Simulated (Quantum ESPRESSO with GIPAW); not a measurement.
## 19F and 43Ca NMR of CaF2 (Fluorite), calculated

Aim: the magnetic shielding of every site in CaF2 (Fluorite).

**The experiment.** The 19F shift is -108 ppm against CFCl3, in “NMR parameters in alkali, alkaline earth and rare earth fluorides from first principle calculations” (2011; arXiv:1105.1645).

Main program and level: Quantum ESPRESSO with GIPAW 8.0dev (patched build); DFT, PBEsol, plane-wave PAW (pslibrary 1.0.0 recipes), scalar-relativistic, GIPAW; a patched development version of the program.

This is a report of a sequence of runs, with most program output left out.

### 1. The starting structure

The structure is cubic, space group Fm-3m (No. 225). The conventional cell has a = 5.462 Å, b = 5.462 Å, c = 5.462 Å, α = 90.00°, β = 90.00°, γ = 90.00°. Nearest to Ca lie 8 F at 2.37 Å. Nearest to F lie 4 Ca at 2.37 Å. Farther neighbours and most contacts between anions are not listed.

The cell is an entry of the Crystallography Open Database.

### 2. Self-consistent run

First the ground state. The response equations take the occupied wavefunctions as exact, so conv_thr is set much tighter than for an energy. No empty states are asked for: the response is solved without them. The mesh has a spacing of 0.34 Å⁻¹ at most. The PAW files were made with ld1.x from the pslibrary 1.0.0 recipes, with GIPAW reconstruction switched on (the recipe of F slightly mended, as the packaged one fails to give a sound file).

Input file scf.in:

```
&control
  calculation = 'scf'
  prefix = 'x'
  outdir = './tmp/'
  pseudo_dir = './'
/
&system
  ibrav = 0
  nat = 3
  ntyp = 2
  ecutwfc = 55
  ecutrho = 330
  nbnd = 12
/
&electrons
  conv_thr = 1.0d-10
  mixing_beta = 0.7
  electron_maxstep = 100
/
ATOMIC_SPECIES
  Ca 40.078 Ca.pbesol-spn-kjpaw_psl.1.0.0-gipaw.UPF
  F 18.998 F.pbesol-n-kjpaw_psl.1.0.0-gipaw.UPF
CELL_PARAMETERS angstrom
  0.00000000 2.73100000 2.73100000
  2.73100000 0.00000000 2.73100000
  2.73100000 2.73100000 0.00000000
ATOMIC_POSITIONS crystal
  Ca 0.00000000 0.00000000 0.00000000
  F 0.75000000 0.75000000 0.75000000
  F 0.25000000 0.25000000 0.25000000
K_POINTS automatic
  6 6 6 0 0 0
```

Started as:

```console
$ mpirun -np 4 pw.x -nk 4 -in scf.in > scf.out
```

Run time: 7.9 s. Hardware: 4 MPI ranks of Arm Neoverse V1, shared host; peak memory 0.4 GiB.

It converged in 16 cycles to an estimated accuracy of 7e-11 Ry, on 16 irreducible k-points.

### 3. GIPAW: job nmr

The job finds the current that a weak uniform field induces (applied as a long wave, q_gipaw) and the field that this current makes at each nucleus. On atoms with p or d valence electrons much of the paramagnetic part arises close to the nucleus, where the PAW partial waves rebuild the true states. pawproj makes the reconstruction use the PAW data sets' own projectors.

Input file nmr.in:

```
&inputgipaw
  job = 'nmr'
  prefix = 'x'
  tmp_dir = './tmp/'
  restart_mode = 'from_scratch'
  verbosity = 'low'
  q_gipaw = 0.01
  spline_ps = .true.
  conv_threshold = 1.0d-11
  use_nmr_macroscopic_shape = .false.
  pawproj(1) = .true.
  pawproj(2) = .true.
/
```

Started as:

```console
$ mpirun -np 4 gipaw.x -in nmr.in > nmr.out
```

The job ended after 55 s (4 MPI ranks; peak memory 0.27 GiB; 3.6 min of CPU time).

The f-sum rule is met to 0.0044 of 22.8 (0.02 %). Converged shieldings require that this miss be small, but a small miss does not prove them.

From the symmetric part of each tensor, with principal values σ11 ≤ σ22 ≤ σ33: σ_iso is their mean, the span is σ33 − σ11 and the skew 3(σ_iso − σ22)/span. (gipaw.x prints an anisotropy in another convention.)

| site | atom no. | atoms in cell | σ_iso (ppm) | span (ppm) | skew |
| --- | --- | --- | --- | --- | --- |
| Ca | 1 | 1 | 1126 | 0 | - |
| F | 2 | 2 | 203.5 | 0.0 | - |

The macroscopic shape term is switched off. For a spherical sample the valence susceptibility of this run would add about 8 ppm to every site, a rough estimate, since the susceptibility converges slowly and lacks part of the PAW terms. Differences within the crystal don't depend on it, but shieldings of different compounds can't be compared to better than a few ppm without it.

Ca and F sit on cubic site symmetry, where the tensor must be isotropic.

How the isotropic values are made up (ppm). The core part is that of the free atom's core; bare is the current of the smooth valence states; the last two are what the PAW spheres add to the diamagnetic and the paramagnetic current:

| site | core | bare | reconstruction, dia | reconstruction, para |
| --- | --- | --- | --- | --- |
| Ca | 1264.0 | 106.8 | -3.5 | -241.2 |
| F | 305.8 | 72.5 | 43.2 | -218.0 |

### 4. Sites, surroundings and shifts

Covalently bonded atoms count as neighbours within 1.18 times the sum of their radii. Otherwise a cation's neighbours lie within 1.2 times its shortest bond (1.3 for large cations, each anion's radius taken off where they differ), and an anion's are the cations that count it.

| site | atom no. | atoms in cell | surroundings | bonds (Å) | σ_iso (ppm) |
| --- | --- | --- | --- | --- | --- |
| Ca | 1 | 1 | CaF8 | 2.365 | 1126 |
| F | 2 | 2 | bound to Ca4 | 2.365 | 203.5 |

### 5. Against experiment

Without a fitted line the measured shift still tests the calculation: for an exact theory σ + δ is one number for all compounds of a nucleus, up to the shape term, which is left out of σ and differs by some ppm between compounds.

| nucleus, site | σ_iso (ppm) | measured δ (ppm) | σ + δ (ppm) | σ + δ of other compounds, same level |
| --- | --- | --- | --- | --- |
| 19F, F | 203.5 | -108 | 95.5 | ScF3 48.2 |

### 6. Summary of results

```json
{
  "19F shielding without shape term": "203.5 ppm",
  "43Ca shielding without shape term": "1126 ppm"
}
```

19F has one site (bound to Ca4), with isotropic shielding 203.5 ppm (shape term left out). A shift needs a reference, δ = σ_ref − σ, fixed on measured compounds; for 19F of this kind at this level too few were at hand, or they scattered too widely about a line, so none is given. For 19F, σ + δ is 95.5 ppm here and 48.2 ppm in ScF3: with that reference and slope one the shift would be off by -47.4 ppm. No sound run at another cutoff or mesh is at hand, so convergence rests on the f-sum rule and on experience with these files. Semilocal functionals place the empty 3d states of Ca too low, which is known to deshield neighbouring F too much. This build of gipaw.x prints that it is not audited and that its numbers are no references by themselves. It also reports spline_ps as false although the input sets it; why was not traced.

[Logs are printed without paths, hosts, clocks, repeated set-up lines and the standing remarks that a program may print on its own settings, such as how far it seeks lower states.]

[Hosts, paths, dates, database ids (printed as entryN), source tags and the programs' standing remarks are cut or masked in the printed files.]

[Where no reference line passes its bar on scatter, no shift is given, so a measured shift of this compound may stand uncompared.]
